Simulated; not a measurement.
# V_Se in ZnSe (F-43m), charge +1, part 2 of 2

Aim: the structure, spin and electronic states of V_Se in ZnSe (F-43m) with charge +1. The model is a cell of 36 host atoms with 1 Se taken out.

Plane-wave PAW DFT, r2SCAN; relaxation and single points of a defect supercell at fixed charge in a uniform background.

So far: Set-up; Geometry, r2SCAN.

## Step 3: Single point on the relaxed structure

Level of this step: plane-wave PAW DFT, r2SCAN; single point of a charged defect supercell on the structure relaxed with r2SCAN; PAW set soft_1.

Defect states can disperse in a cell of this size, so the energy is taken again at a 2×2×2 shifted mesh, on the relaxed structure. This run also reports how far each state near the gap is spread, and the spin density at the nuclei.

The sampling is now a 2×2×2 shifted mesh.

qp1_M1.point/input.yaml

```yaml
crystal:
  checkpoint: "../qp1_M1.relax.run"
  host: checkpoint
total_charge: 1
basis:
  ecutwfc: 500
  xc_grid: 2
hamiltonian:
  xc: r2scan
  pseudopotentials: { kind: paw, paw: { folder: soft_1 } }
kpoints:
  mp_grid: { grid: [2, 2, 2], shift: [0.5, 0.5, 0.5] }
magnetization:
  spin_polarized: true
  initial_magnetization: 1
  spin_locking: { lock_magnetization: hard }
scf:
  occupations: { method: fermi_dirac, width: 0.01 }
  max_iter: 60
output:
  forces: true
  eigenvalues: true
  charged_corrections:
    epsilon: 7.48
    static_epsilon: 10.54
    defect_position: [0.625, 0.416667, 0.416667]
  eigenstates: { localisation: true }
  populations: true
  efg: {}
checkpoint:
  read: "../qp1_M1.relax.run"
  write: "../qp1_M1.point.run"
  compress: false
  write_wavefunctions: false
  write_every: 100000
```

Launch:

```
$ dft run input.yaml --threads 8 --pin off --max-ram 15073MiB --backend cpu --events-out ev --progress --plain --runs-dir out
```

Numbers of over 12 decimals in the logs are rounded to 6 here.

Output:

```text
[...]
crystal.checkpoint: the structure is that of <dir>, a `relax` run, at its step 10: its result, under r2scan at a charge of 1 e; 35 atoms read, 0 with a starting moment; crystal.structure_sha256 for this input is
[...]
Crystal: 35 atoms, lattice volume = 818.061 Å³
Basis set: ecut = 500 eV, 20687 PW (Γ), exchange–correlation on 120×180×180 points (8 copies of the dense FFT grid, shifted against one another)
Bands: 293, of which v1, the nominal top of the filled ones, is band 244 counted from 1 (243 counted from 0)
Symmetry: 1 space group operations
[...]
k-points: 4 of 8 (time reversal used)
[...]
Stability of the state it starts from, as read at its close in the collinear treatment: not read, because the mixer in use, unlike msr1, does not test its closes by its own steps (another_mixer); its run was given moments
Starting moments: Σ|m| = 1 μB on 35 of 35 sites; this step starts from the density that it was given
[...]
SCF iter  12: F=-153024.041755 eV  HF=-153024.041755 eV  |F-HF|=2.88e-9  |Δ(HF+E_count)|=   4.22e-8  Δρ=9.85e-7 (↑9.10e-7 ↓9.85e-7)  dr2=2.67e-8  dr2_τ=4.51e-11  dr2_m=3.57e-10  M=1.000 μB ∫|m|=1.068 μB  ethr=1.29e-11  ⟨swp⟩=3.9  Hψ=7574  notcnv=0
SCF 1 converged in 12 iterations: F = -153024.041755 eV  dr2 = 2.67e-8
[...]
this state was not tested for a lower state beside it, because the mixer in use, unlike msr1, does not test its closes by its own steps (another_mixer; see scf.mixing.algorithm and scf.lower_state_search)
SCF converged after 12 iterations
Magnetization: 1.0000 μB (244.0000 up, 243.0000 down)
Absolute magnetization: 1.0755 μB (∫|ρ↑−ρ↓|, with the PAW one-centre terms)
[...]
Per-site moments (μB) at R_I (Å): [(4.5959090996318694e-5, 1.009391), (0.000189486, 1.005467), (0.00178211, 1.004581), [... 32 left out ...]
Free energy (F): -153024.041755 eV
[...]
Internal energy: -153024.041755 eV  (E = F + TS)
E sigma→0 (E₀):  -153024.041755 eV
Fermi energy:    7.350005 (↑ 7.915261, ↓ 6.631530) eV
[...]
--- Forces (eV/Å), atoms counted from 1 ---
  atom   1  Zn     0.02096608     0.00844546     0.00992656
  atom   2  Se    -0.03160324    -0.00020473     0.00017661
  [... 6 atoms left out ...]
  atom   9  Zn     0.01663616    -0.02084591    -0.02145791
  atom  10  Se    -0.04476219     0.01869132     0.01798458
  [... 1 atom left out ...]
  atom  12  Se     0.01070979    -0.02655146    -0.05039302
  [... 9 atoms left out ...]
  atom  22  Se    -0.02589132    -0.09735275    -0.10938790
  [... 3 atoms left out ...]
  atom  26  Se    -0.02651695    -0.11035970    -0.09755970
  atom  27  Zn     0.06556477     0.06739799     0.07053611
  atom  28  Zn     0.02696145     0.00439018    -0.00577999
  atom  29  Se    -0.02063695     0.01941602     0.04669766
  [... 2 atoms left out ...]
  atom  32  Zn     0.02732766    -0.00674749     0.00270428
  atom  33  Se    -0.02087376     0.04949969     0.02084765
  [... 2 atoms left out ...]
  max |Σ_I F_I| component: 1.30e-4 eV/Å
--- PAW observables at the nuclei: V_zz in 10²¹ V/m², potentials from the cell's mean, atoms counted from 1 ---
  [... 16 lines on atoms farther from the defect left out ...]
  atom   9  Zn V_zz =   +12.167647   η = 0.0226   by run symmetry: allowed
            electrostatic potential = -3941.990476 V   contact ρ = 169885.688755 e/Å³   contact ρ_s (e/Å³): all electrons +1.176618, valence +1.150222
  atom  10  Se V_zz =    +5.717405   η = 0.2213   by run symmetry: allowed
[...]
atom  12  Se V_zz =    +3.945918   η = 0.3129   by run symmetry: allowed
[...]
atom  22  Se V_zz =    +3.335714   η = 0.6368   by run symmetry: allowed
[...]
atom  26  Se V_zz =    +3.331088   η = 0.6359   by run symmetry: allowed
[...]
atom  27  Zn V_zz =    +4.013642   η = 0.0829   by run symmetry: allowed
[...]
atom  28  Zn V_zz =   +12.047464   η = 0.0837   by run symmetry: allowed
[...]
atom  29  Se V_zz =    +4.424156   η = 0.2514   by run symmetry: allowed
[...]
atom  32  Zn V_zz =   +12.056953   η = 0.0838   by run symmetry: allowed
[...]
atom  33  Se V_zz =    +4.423926   η = 0.2525   by run symmetry: allowed
[...]
--- Charged-cell corrections in eV (Makov–Payne, q = +1.000 e, ε = 7.480 of the electrons, 10.540 with the ions) ---
[...]
E_corr1          = +0.288615  (monopole, q²α_M/2εL)
  F Makov-Payne    = n/a  (the rows are of the electrons' constant alone; dft place-levels tells what screens the charge)
[...]
--- Band table (eV; the first three rows and the last of 8) ---
[...]
[... further k-points left out ...]
--- Löwdin populations: 35 sites ---
  site symbol       q [e]    m [muB]
     0     Zn     10.7006     0.0000
     1     Se     17.0921     0.0009
  [... 6 atoms left out ...]
     8     Zn     10.7681     0.0449
     9     Se     17.0819     0.0321
  [... 1 atom left out ...]
    11     Se     17.0812     0.0098
  [... 9 atoms left out ...]
    21     Se     17.0884     0.0393
  [... 3 atoms left out ...]
    25     Se     17.0884     0.0392
    26     Zn     10.9466     0.2855
    27     Zn     10.7725     0.0456
    28     Se     17.0814     0.0119
  [... 2 atoms left out ...]
    31     Zn     10.7724     0.0454
    32     Se     17.0814     0.0119
  [... 2 atoms left out ...]
  spilling = 0.007086 (of n_electrons = 487.000000)
```

It took 2.4 min on 8 threads of Arm Neoverse V2, shared host; peak memory 10 GiB.

Reading the cycles: dr2 is the Hartree energy of the density residual (eV), the measure of convergence; HF is the Harris–Foulkes estimate of the energy, which meets the free energy F at convergence.

Under r2SCAN at a 2×2×2 shifted mesh the largest force component on this structure is 0.11 eV/Å, so it isn't at rest in these settings.

From eigenstates.tsv, first k-point; energies on the run's zero. The participation number counts the atoms that a state is spread over, of 35; bands count from 0.

| spin | band | energy (eV) | occupation | participation | largest share on | share |
| --- | --- | --- | --- | --- | --- | --- |
| down | 237 | 4.974 | 1.00 | 25.0 | Se12 | 0.07 |
| down | 238 | 5.084 | 1.00 | 21.4 | Se2 | 0.09 |
| down | 239 | 5.093 | 1.00 | 23.8 | Se6 | 0.07 |
| down | 240 | 5.271 | 1.00 | 23.4 | Se2 | 0.07 |
| down | 241 | 5.554 | 1.00 | 24.6 | Se2 | 0.07 |
| down | 242 | 5.714 | 1.00 | 22.9 | Se6 | 0.08 |
| down | 243 | 7.549 | 0.00 | 10.0 | Zn27 | 0.23 |
| down | 244 | 8.789 | 0.00 | 30.8 | Zn9 | 0.05 |
| down | 245 | 9.235 | 0.00 | 16.7 | Zn9 | 0.14 |
| down | 246 | 9.444 | 0.00 | 22.6 | Zn9 | 0.11 |
| down | 247 | 9.494 | 0.00 | 13.6 | Zn32 | 0.16 |
| up | 238 | 5.075 | 1.00 | 21.3 | Se2 | 0.09 |
| up | 239 | 5.085 | 1.00 | 23.7 | Se6 | 0.07 |
| up | 240 | 5.256 | 1.00 | 23.4 | Se2 | 0.08 |
| up | 241 | 5.545 | 1.00 | 24.4 | Se2 | 0.07 |
| up | 242 | 5.702 | 1.00 | 22.9 | Se6 | 0.08 |
| up | 243 | 6.819 | 1.00 | 7.0 | Zn27 | 0.32 |
| up | 244 | 8.680 | 0.00 | 31.5 | Zn27 | 0.06 |
| up | 245 | 9.016 | 0.00 | 14.2 | Zn28 | 0.13 |
| up | 246 | 9.283 | 0.00 | 14.1 | Zn9 | 0.20 |
| up | 247 | 9.386 | 0.00 | 10.9 | Zn32 | 0.19 |
| up | 248 | 9.597 | 0.00 | 30.8 | Zn34 | 0.07 |

Under r2SCAN at the first k-point of a 2×2×2 shifted mesh, the highest filled state is spin up, spread over 7 of 35 atoms, and the lowest empty one, 0.73 eV above it, is spin down, spread over 10 of 35 atoms.

Valence electrons by atom (Löwdin), nearest atoms first, with the excess over far atoms of the same element, which can also hold differences between inequivalent host sites (the log counts sites from 0):

| atom | distance from the centre (Å) | electrons | excess |
| --- | --- | --- | --- |
| Zn27 | 2.35 | 10.947 | 0.243 |
| Zn28 | 2.75 | 10.773 | 0.069 |
| Zn32 | 2.76 | 10.772 | 0.069 |
| Zn9 | 2.82 | 10.768 | 0.065 |
| Se22 | 3.96 | 17.088 | -0.002 |
| Se26 | 3.97 | 17.088 | -0.002 |
| Se29 | 3.99 | 17.081 | -0.009 |
| Se33 | 3.99 | 17.081 | -0.009 |

The largest moments in the atoms' spheres: Zn27 0.09, Se22 0.02, Se26 0.02, Zn9 0.02, Se10 0.02, Zn28 0.01 μB.

Isotropic hyperfine couplings from the contact spin densities (Fermi contact term with core polarisation, no dipolar part), the largest:

| atom | isotope | distance from the centre (Å) | contact spin density (e/Å³) | A (MHz) |
| --- | --- | --- | --- | --- |
| Zn27 | 67Zn | 2.35 | 9.23 | 383.3 |
| Se10 | 77Se | 4.00 | 1.17 | 148.7 |
| Se26 | 77Se | 3.97 | 1.03 | 130.6 |
| Se22 | 77Se | 3.96 | 1.03 | 130.6 |
| Se33 | 77Se | 3.99 | 0.500 | 63.4 |
| Se29 | 77Se | 3.99 | 0.500 | 63.4 |
| Zn9 | 67Zn | 2.82 | 1.18 | 48.9 |
| Zn25 | 67Zn | 6.15 | 0.809 | 33.6 |
| Zn21 | 67Zn | 6.14 | 0.808 | 33.5 |
| Se12 | 77Se | 4.01 | 0.257 | 32.6 |

From the caveats of place-levels on the r2SCAN run of this state at a 2×2×2 shifted mesh, each cut to its opening words:

- charge +1 (1 μB): its displacements don't fall off away from the defect: farther atoms stand 0.03 Å off the host's places
- charge +1 (1 μB): flagged: stability check not made

## Step 4: What came out

| Property | Result |
| --- | --- |
| charge | +1 |
| total moment | 1.00 μB, locked in the input |
| energy gained in the first finished relaxation of this state as set up | 0.64 eV, from the randomly displaced start |
| largest displacement from the ideal sites | 0.37 Å |
| atoms nearest to the centre | Zn 2.35, Zn 2.75, Zn 2.76, Zn 2.82, Se 3.96, Se 3.97, Se 3.99, Se 3.99, Se 4.00, Se 4.01, Se 4.01, Se 4.02, Se 4.02, Se 4.02 Å |
| highest filled state at the first k-point | spin up, spread over 7 of 35 atoms |
| lowest empty state at the first k-point | 0.73 eV above it, spin down, spread over 10 of 35 atoms |
| largest contact hyperfine coupling | 383 MHz (67Zn, Zn27) |

In words: At charge +1 the cell relaxes by 0.64 eV from its start (a figure that depends in part on that start) in its first finished relaxation; after the last one (r2SCAN) atoms stand up to 0.37 Å from the ideal sites; at the first k-point the highest filled state is spread over 7 of 35 atoms and the lowest empty one lies 0.73 eV above it. place-levels (r2SCAN) holds charge +1 at 1 μB, and puts (+2/+1) at 1.42 eV (no change of the lowest state) and (+1/0) at 0.70 eV (no change of the lowest state) above the valence top, with a gap of 1.87 eV. The energy fell by 0.636 eV from the randomly displaced start; against the sites as typed, Zn9 ends farthest off, by 0.37 Å, once the mean shift is taken out. Against a neutral run at the same places, place-levels reads the difference in charge as narrow (0.20 Å where it is widest against the cell, wide from 1.70 Å); the carrier so read can be that of either run. Limits: the images are only 8.0 Å apart; r2SCAN makes the gap too small and tends to spread out bound carriers; force components of up to 0.11 eV/Å remain in a run at the final settings.

[Logs are printed without paths, hosts, clocks, repeated set-up lines and the standing remarks that a program may print on its own settings, such as how far it seeks lower states.]

[Hosts, paths, dates, database ids (printed as entryN), source tags and the programs' standing remarks are cut or masked in the printed files.]

[A defect's name tells the site on which it was built; relaxed atoms can leave that site.]

[For some hosts the program warned that the k-mesh of the response run may be too coarse for force constants and the static dielectric constant; such warnings are not shown here.]
